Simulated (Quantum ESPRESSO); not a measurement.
# Magnetic state of CaIrO3 from several starts, part 2 of 3

Does CaIrO3 prefer parallel or opposed moments?

Quantum ESPRESSO 7.5; PBE with U = 2 eV on Ir d (ortho-atomic projectors); plane waves with GBRV 1.5 PBE potentials, no spin-orbit coupling.

So far, absolute magnetization (μB): step 2 (run 1, typed as ferro ++) 2.16.

## 3. Run 2, typed as antiferro +−

File pw.in:

```
&CONTROL
  calculation = 'scf'
  prefix = 'pwscf'
  outdir = './tmp'
  pseudo_dir = './pseudo'
  disk_io = 'nowf'
/
&SYSTEM
  ibrav = 0
  celldm(1) = 8
  nat = 10
  ntyp = 4
  ecutwfc = 40
  ecutrho = 280
  nbnd = 57
  occupations = 'smearing'
  smearing = 'fd'
  degauss = 0.00146997
  nspin = 2
  starting_magnetization(1) = 0
  starting_magnetization(2) = 0.0667
  starting_magnetization(3) = -0.0667
  starting_magnetization(4) = 0
/
&ELECTRONS
  conv_thr = 2d-08
  electron_maxstep = 150
  mixing_beta = 0.3
/
ATOMIC_SPECIES
Ca     40.0780 ca_pbe_v1.uspp.F.UPF
Ir1   192.2170 ir_pbe_v1.2.uspp.F.UPF
Ir2   192.2170 ir_pbe_v1.2.uspp.F.UPF
O      15.9990 o_pbe_v1.2.uspp.F.UPF
CELL_PARAMETERS alat
   0.3716382639842   -1.1656066952457    0.0000000000000
   0.3716382639842    1.1656066952457    0.0000000000000
   0.0000000000000    0.0000000000000    1.7248238986756
ATOMIC_POSITIONS crystal
Ca      0.2498000000    0.7502000000    0.2500000000
Ca      0.7502000000    0.2498000000    0.7500000000
Ir1     0.0000000000    0.0000000000    0.0000000000
Ir2     0.0000000000    0.0000000000    0.5000000000
O       0.9244000000    0.0756000000    0.2500000000
O       0.0756000000    0.9244000000    0.7500000000
O       0.6276000000    0.3724000000    0.4495000000
O       0.3724000000    0.6276000000    0.9495000000
O       0.3724000000    0.6276000000    0.5505000000
O       0.6276000000    0.3724000000    0.0505000000
K_POINTS automatic
8 8 4 0 0 0
HUBBARD {ortho-atomic}
U Ir1-5d 2.0000
U Ir2-5d 2.0000
```

Launch:

```bash
$ OMP_NUM_THREADS=1 mpirun -n 8 pw.x -nk 8 -in pw.in > pw.out
```

What it wrote:

```text
[banner, memory and clock lines left out]
Program PWSCF v.7.5 starts

     Message from routine setup:
     using ibrav=0 with symmetry is DISCOURAGED, use correct ibrav instead

     bravais-lattice index     =            0
     lattice parameter (alat)  =       8.0000  a.u.
     unit-cell volume          =     765.0982 (a.u.)^3
     number of atoms/cell      =           10
     number of atomic types    =            4
     number of electrons       =        86.00
     number of Kohn-Sham states=           57
     kinetic-energy cutoff     =      40.0000  Ry
     charge density cutoff     =     280.0000  Ry
     scf convergence threshold =      2.0E-08
     mixing beta               =       0.3000
     number of iterations used =            8  plain     mixing
     Exchange-correlation= SLA  PW   PBE  PBE
                           (   1   4   3   4   0   0   0)
     Hubbard projectors: ortho-atomic
     Hubbard parameters of DFT+U (Dudarev formulation) in eV:
     U(Ir1-5d) =  2.0000
     U(Ir2-5d) =  2.0000

     Internal variables: lda_plus_u =T, lda_plus_u_kind = 0

     Internal variables: orbital_resolved =F, hub_pot_fix =F, apply_U = F

     celldm(1)=   8.000000  celldm(2)=   0.000000  celldm(3)=   0.000000
     celldm(4)=   0.000000  celldm(5)=   0.000000  celldm(6)=   0.000000

     crystal axes: (cart. coord. in units of alat)
               a(1) = (   0.371638  -1.165607   0.000000 )
               a(2) = (   0.371638   1.165607   0.000000 )
               a(3) = (   0.000000   0.000000   1.724824 )

     reciprocal axes: (cart. coord. in units 2 pi/alat)
               b(1) = (  1.345394 -0.428961  0.000000 )
               b(2) = (  1.345394  0.428961 -0.000000 )
               b(3) = ( -0.000000  0.000000  0.579769 )

     PseudoPot. # 1 for Ca read from file:
     ca_pbe_v1.uspp.F.UPF
     Pseudo is Ultrasoft + core correction, Zval = 10.0

     PseudoPot. # 2 for Ir read from file:
     ir_pbe_v1.2.uspp.F.UPF
     Pseudo is Ultrasoft + core correction, Zval = 15.0

     PseudoPot. # 3 for Ir read from file:
     ir_pbe_v1.2.uspp.F.UPF
     Pseudo is Ultrasoft + core correction, Zval = 15.0

     PseudoPot. # 4 for O  read from file:
     o_pbe_v1.2.uspp.F.UPF
     Pseudo is Ultrasoft + core correction, Zval =  6.0

     atomic species   valence    mass     pseudopotential
     Ca               10.00    40.07800     Ca( 1.00)
     Ir1              15.00   192.21700     Ir( 1.00)
     Ir2              15.00   192.21700     Ir( 1.00)
     O                 6.00    15.99900     O ( 1.00)

     Starting magnetic structure
     atomic species   magnetization
     Ca              0.000
     Ir1             0.067
     Ir2            -0.067
     O               0.000

      4 Sym. Ops., with inversion, found

   Cartesian axes

     site n.     atom                  positions (alat units)
         1        Ca     tau(   1) = (   0.3716383   0.5832696   0.4312060  )
         2        Ca     tau(   2) = (   0.3716383  -0.5832696   1.2936179  )
         3        Ir1    tau(   3) = (   0.0000000   0.0000000   0.0000000  )
         4        Ir2    tau(   4) = (   0.0000000   0.0000000   0.8624119  )
         5        O      tau(   5) = (   0.3716383  -0.9893670   0.4312060  )
         6        O      tau(   6) = (   0.3716383   0.9893670   1.2936179  )
         7        O      tau(   7) = (   0.3716383  -0.2974628   0.7753083  )
         8        O      tau(   8) = (   0.3716383   0.2974628   1.6377203  )
         9        O      tau(   9) = (   0.3716383   0.2974628   0.9495156  )
        10        O      tau(  10) = (   0.3716383  -0.2974628   0.0871036  )

     number of k points=    78  Fermi-Dirac smearing, width (Ry)=  0.0015
                       cart. coord. in units 2pi/alat
        k(    1) = (   0.0000000   0.0000000   0.0000000), wk =   0.0039062
        k(    2) = (   0.0000000   0.0000000   0.1449423), wk =   0.0078125
        k(    3) = (   0.0000000   0.0000000  -0.2898847), wk =   0.0039062
        k(    4) = (   0.1681743   0.0536201   0.0000000), wk =   0.0156250
        k(    5) = (   0.1681743   0.0536201   0.1449423), wk =   0.0156250
        [... 73 further k-points ...]

     Dense  grid:    60459 G-vectors     FFT dimensions: (  54,  54,  75)

     Smooth grid:    26085 G-vectors     FFT dimensions: (  40,  40,  60)

     Check: negative core charge=   -0.000002
     Generating pointlists ...
     new r_m :   0.2274 (alat units)  1.8189 (a.u.) for type    1
     new r_m :   0.1922 (alat units)  1.5372 (a.u.) for type    2
     new r_m :   0.1922 (alat units)  1.5372 (a.u.) for type    3
     new r_m :   0.1922 (alat units)  1.5372 (a.u.) for type    4

     Initial potential from superposition of free atoms

     starting charge      84.9890, renormalised to      86.0000

     negative rho (up, down):  3.684E-01 3.683E-01

     STARTING HUBBARD OCCUPATIONS:

     =================== HUBBARD OCCUPATIONS ===================
     ------------------------ ATOM    3 ------------------------
     Tr[ns(  3)] (up, down, total) =   5.00000  3.50000  8.50000
     Atomic magnetic moment for atom   3 =   1.50000
     [... lines left out ...]
     ------------------------ ATOM    4 ------------------------
     Tr[ns(  4)] (up, down, total) =   3.50000  5.00000  8.50000
     Atomic magnetic moment for atom   4 =  -1.50000
     [... lines left out ...]
     Number of occupied Hubbard levels =   17.0000

     Atomic wfc used for Hubbard projectors are orthogonalized

     Starting wfcs are   68 randomized atomic wfcs

     Self-consistent Calculation

     iteration #  1     ecut=    40.00 Ry     beta= 0.30
     Davidson diagonalization with overlap
     ethr =  1.00E-02,  avg # of iterations =  2.0

     =================== HUBBARD OCCUPATIONS ===================
     ------------------------ ATOM    3 ------------------------
     Tr[ns(  3)] (up, down, total) =   3.33036  2.45185  5.78221
     Atomic magnetic moment for atom   3 =   0.87850
     [... lines left out ...]
     ------------------------ ATOM    4 ------------------------
     Tr[ns(  4)] (up, down, total) =   2.45176  3.33037  5.78213
     Atomic magnetic moment for atom   4 =  -0.87862
     [... lines left out ...]
     Number of occupied Hubbard levels =   11.5643

     negative rho (up, down):  3.367E-01 3.366E-01

     total energy              =    -706.10576467 Ry
     estimated scf accuracy    <       5.98548162 Ry

     total magnetization       =    -0.00 Bohr mag/cell
     absolute magnetization    =     1.99 Bohr mag/cell

     iteration #  2     ecut=    40.00 Ry     beta= 0.30
     Davidson diagonalization with overlap
     ethr =  6.96E-03,  avg # of iterations =  2.0

     negative rho (up, down):  3.330E-01 3.328E-01

     total energy              =    -707.30299787 Ry
     estimated scf accuracy    <       0.26937247 Ry

     total magnetization       =     0.00 Bohr mag/cell
     absolute magnetization    =     1.62 Bohr mag/cell

     [... further iterations left out ...]

     iteration # 12     ecut=    40.00 Ry     beta= 0.30
     Davidson diagonalization with overlap
     ethr =  5.46E-10,  avg # of iterations =  2.1

     negative rho (up, down):  3.202E-01 3.198E-01

     total energy              =    -707.34093326 Ry
     estimated scf accuracy    <       0.00000009 Ry

     total magnetization       =     0.00 Bohr mag/cell
     absolute magnetization    =     1.59 Bohr mag/cell

     iteration # 13     ecut=    40.00 Ry     beta= 0.30
     Davidson diagonalization with overlap
     ethr =  1.04E-10,  avg # of iterations =  2.5

     negative rho (up, down):  3.202E-01 3.198E-01

     Magnetic moment per site  (integrated on atomic sphere of radius R)
     atom   1 (R=0.227)  charge=  7.6065  magn= -0.0000
     atom   2 (R=0.227)  charge=  7.6065  magn= -0.0000
     atom   3 (R=0.192)  charge=  9.6299  magn=  0.3805
     atom   4 (R=0.192)  charge=  9.6284  magn= -0.3805
     atom   5 (R=0.192)  charge=  5.4684  magn= -0.0000
     atom   6 (R=0.192)  charge=  5.4684  magn= -0.0000
     atom   7 (R=0.192)  charge=  5.4178  magn= -0.0639
     atom   8 (R=0.192)  charge=  5.4179  magn=  0.0639
     atom   9 (R=0.192)  charge=  5.4178  magn= -0.0639
     atom  10 (R=0.192)  charge=  5.4179  magn=  0.0639

     End of self-consistent calculation

     =================== HUBBARD OCCUPATIONS ===================
     ------------------------ ATOM    3 ------------------------
     Tr[ns(  3)] (up, down, total) =   3.83968  3.32618  7.16585
     Atomic magnetic moment for atom   3 =   0.51350
     [... lines left out ...]
     ------------------------ ATOM    4 ------------------------
     Tr[ns(  4)] (up, down, total) =   3.32617  3.83968  7.16585
     Atomic magnetic moment for atom   4 =  -0.51350
     [... lines left out ...]
     Number of occupied Hubbard levels =   14.3317

     Number of k-points >= 100: set verbosity='high' to print the bands.

     the Fermi energy is    12.4260 ev

!    total energy              =    -707.34093339 Ry
     estimated scf accuracy    <       0.00000002 Ry
     smearing contrib. (-TS)   =      -0.00015847 Ry
     internal energy E=F+TS    =    -707.34077492 Ry

     The total energy is F=E-TS. E is the sum of the following terms:
     one-electron contribution =    -148.66199107 Ry
     hartree contribution      =     129.63155503 Ry
     xc contribution           =    -168.66867835 Ry
     ewald contribution        =    -519.85096461 Ry
     Hubbard energy            =       0.20930408 Ry

     total magnetization       =    -0.00 Bohr mag/cell
     absolute magnetization    =     1.59 Bohr mag/cell

     convergence has been achieved in  13 iterations
```

The job ended after 3.6 min (8 MPI ranks of Arm Neoverse N1, shared host; peak memory 1.7 GiB; 29 min of CPU time).

Spin moment in the atom's sphere by atom:

```tsv
atom	spin moment in the atom's sphere (μB)
Ca1	0.000
Ca2	0.000
Ir3	0.381
Ir4	-0.381
O5	0.000
O6	0.000
O7	-0.064
O8	0.064
O9	-0.064
O10	0.064
```

Numbers from this step:

* smearing term TS: 0.002156 eV
* magnetization: 0 μB
* absolute magnetization: 1.586 μB
* final state: antiferromagnetic

## 4. Run 3, typed as antiferro q=(1/2,1/2,0) +−−+

The cell is doubled to 20 atoms to hold this order. The wavevector q is in fractions of the reciprocal vectors of the crystal's primitive cell, as the cells of these inputs are built from it; moments change sign between cells as cos(2π q·R).

File pw.in:

```
&CONTROL
  calculation = 'scf'
  prefix = 'pwscf'
  outdir = './tmp'
  pseudo_dir = './pseudo'
  disk_io = 'nowf'
/
&SYSTEM
  ibrav = 0
  celldm(1) = 8
  nat = 20
  ntyp = 4
  ecutwfc = 40
  ecutrho = 280
  nbnd = 109
  occupations = 'smearing'
  smearing = 'fd'
  degauss = 0.00146997
  nspin = 2
  starting_magnetization(1) = 0
  starting_magnetization(2) = 0.0667
  starting_magnetization(3) = -0.0667
  starting_magnetization(4) = 0
/
&ELECTRONS
  conv_thr = 4d-08
  electron_maxstep = 150
  mixing_beta = 0.3
/
ATOMIC_SPECIES
Ca     40.0780 ca_pbe_v1.uspp.F.UPF
Ir1   192.2170 ir_pbe_v1.2.uspp.F.UPF
Ir2   192.2170 ir_pbe_v1.2.uspp.F.UPF
O      15.9990 o_pbe_v1.2.uspp.F.UPF
CELL_PARAMETERS alat
   0.7432765279684   -2.3312133904915    0.0000000000000
   0.7432765279684    0.0000000000000    0.0000000000000
   0.0000000000000    0.0000000000000    1.7248238986756
ATOMIC_POSITIONS crystal
Ca      0.7498000000    0.7502000000    0.2500000000
Ca      0.2498000000    0.7502000000    0.2500000000
Ca      0.2502000000    0.2498000000    0.7500000000
Ca      0.7502000000    0.2498000000    0.7500000000
Ir1     0.0000000000    0.0000000000    0.0000000000
Ir2     0.5000000000    0.0000000000    0.0000000000
Ir2     0.0000000000    0.0000000000    0.5000000000
Ir1     0.5000000000    0.0000000000    0.5000000000
O       0.4244000000    0.0756000000    0.2500000000
O       0.9244000000    0.0756000000    0.2500000000
O       0.5756000000    0.9244000000    0.7500000000
O       0.0756000000    0.9244000000    0.7500000000
O       0.1276000000    0.3724000000    0.4495000000
O       0.6276000000    0.3724000000    0.4495000000
O       0.8724000000    0.6276000000    0.9495000000
O       0.3724000000    0.6276000000    0.9495000000
O       0.8724000000    0.6276000000    0.5505000000
O       0.3724000000    0.6276000000    0.5505000000
O       0.1276000000    0.3724000000    0.0505000000
O       0.6276000000    0.3724000000    0.0505000000
K_POINTS automatic
4 8 4 0 0 0
HUBBARD {ortho-atomic}
U Ir1-5d 2.0000
U Ir2-5d 2.0000
```

What it wrote:

```text
     [... lines left out ...]
Program PWSCF v.7.5 starts
     [... lines left out ...]
     number of atoms/cell      =           20
     [... lines left out ...]
     number of electrons       =       172.00
     number of Kohn-Sham states=          109
     kinetic-energy cutoff     =      40.0000  Ry
     charge density cutoff     =     280.0000  Ry
     scf convergence threshold =      4.0E-08
     [... lines left out ...]
      8 Sym. Ops., with inversion, found ( 4 have fractional translation)
     [... lines left out ...]
     number of k points=    39  Fermi-Dirac smearing, width (Ry)=  0.0015
     [... lines left out ...]
     iteration # 14     ecut=    40.00 Ry     beta= 0.30
     [... lines left out ...]
     Magnetic moment per site  (integrated on atomic sphere of radius R)
     atom   1 (R=0.227)  charge=  7.6067  magn= -0.0000
     atom   2 (R=0.227)  charge=  7.6067  magn= -0.0000
     atom   3 (R=0.227)  charge=  7.6067  magn= -0.0000
     atom   4 (R=0.227)  charge=  7.6067  magn= -0.0000
     atom   5 (R=0.192)  charge=  9.6272  magn=  0.3795
     atom   6 (R=0.192)  charge=  9.6272  magn= -0.3796
     atom   7 (R=0.192)  charge=  9.6272  magn= -0.3796
     atom   8 (R=0.192)  charge=  9.6272  magn=  0.3795
     atom   9 (R=0.192)  charge=  5.4685  magn=  0.0000
     atom  10 (R=0.192)  charge=  5.4685  magn=  0.0000
     atom  11 (R=0.192)  charge=  5.4685  magn=  0.0000
     atom  12 (R=0.192)  charge=  5.4685  magn=  0.0000
     atom  13 (R=0.192)  charge=  5.4177  magn= -0.0631
     atom  14 (R=0.192)  charge=  5.4177  magn=  0.0631
     atom  15 (R=0.192)  charge=  5.4177  magn=  0.0631
     atom  16 (R=0.192)  charge=  5.4177  magn= -0.0631
     atom  17 (R=0.192)  charge=  5.4177  magn= -0.0631
     atom  18 (R=0.192)  charge=  5.4177  magn=  0.0631
     atom  19 (R=0.192)  charge=  5.4177  magn=  0.0631
     atom  20 (R=0.192)  charge=  5.4177  magn= -0.0631
     [... lines left out ...]
     Tr[ns(  5)] (up, down, total) =   3.83908  3.32668  7.16576
     [... lines left out ...]
     Tr[ns(  6)] (up, down, total) =   3.32668  3.83908  7.16575
     [... lines left out ...]
     Tr[ns(  7)] (up, down, total) =   3.32668  3.83908  7.16575
     [... lines left out ...]
     Tr[ns(  8)] (up, down, total) =   3.83908  3.32668  7.16576
     [... lines left out ...]
     the Fermi energy is    12.4241 ev
!    total energy              =   -1414.68170352 Ry
     estimated scf accuracy    <       0.00000002 Ry
     smearing contrib. (-TS)   =      -0.00028867 Ry
     [... lines left out ...]
     total magnetization       =    -0.00 Bohr mag/cell
     absolute magnetization    =     3.16 Bohr mag/cell
     convergence has been achieved in  14 iterations
```

Wall time 8.6 min (8 MPI ranks); peak memory 2.9 GiB.

Spin moment in the atom's sphere by atom:

```tsv
atom	spin moment in the atom's sphere (μB)
Ca1	0.000
Ca2	0.000
Ca3	0.000
Ca4	0.000
Ir5	0.380
Ir6	-0.380
Ir7	-0.380
Ir8	0.380
O9	0.000
O10	0.000
O11	0.000
O12	0.000
O13	-0.063
O14	0.063
O15	0.063
O16	-0.063
O17	-0.063
O18	0.063
O19	0.063
O20	-0.063
```

Numbers from this step:

```yaml
smearing_term_ts: 0.003928 eV
magnetization: 0 μB
absolute_magnetization: 3.165 μB
final_state: antiferromagnetic
```

(Part 2 of 3 ends here.)

[Logs and program files are shortened in this print: banners, set-up blocks, solver, clock and traceback lines can be left out without a mark of their own.]

[Logs are printed without paths, hosts, clocks, repeated set-up lines and the standing remarks that a program may print on its own settings, such as how far it seeks lower states.]

[Hosts, paths, dates, database ids (printed as entryN), source tags and the programs' standing remarks are cut or masked in the printed files.]

[Where a cell is said to come from a database of computed structures, the database is the Materials Project.]
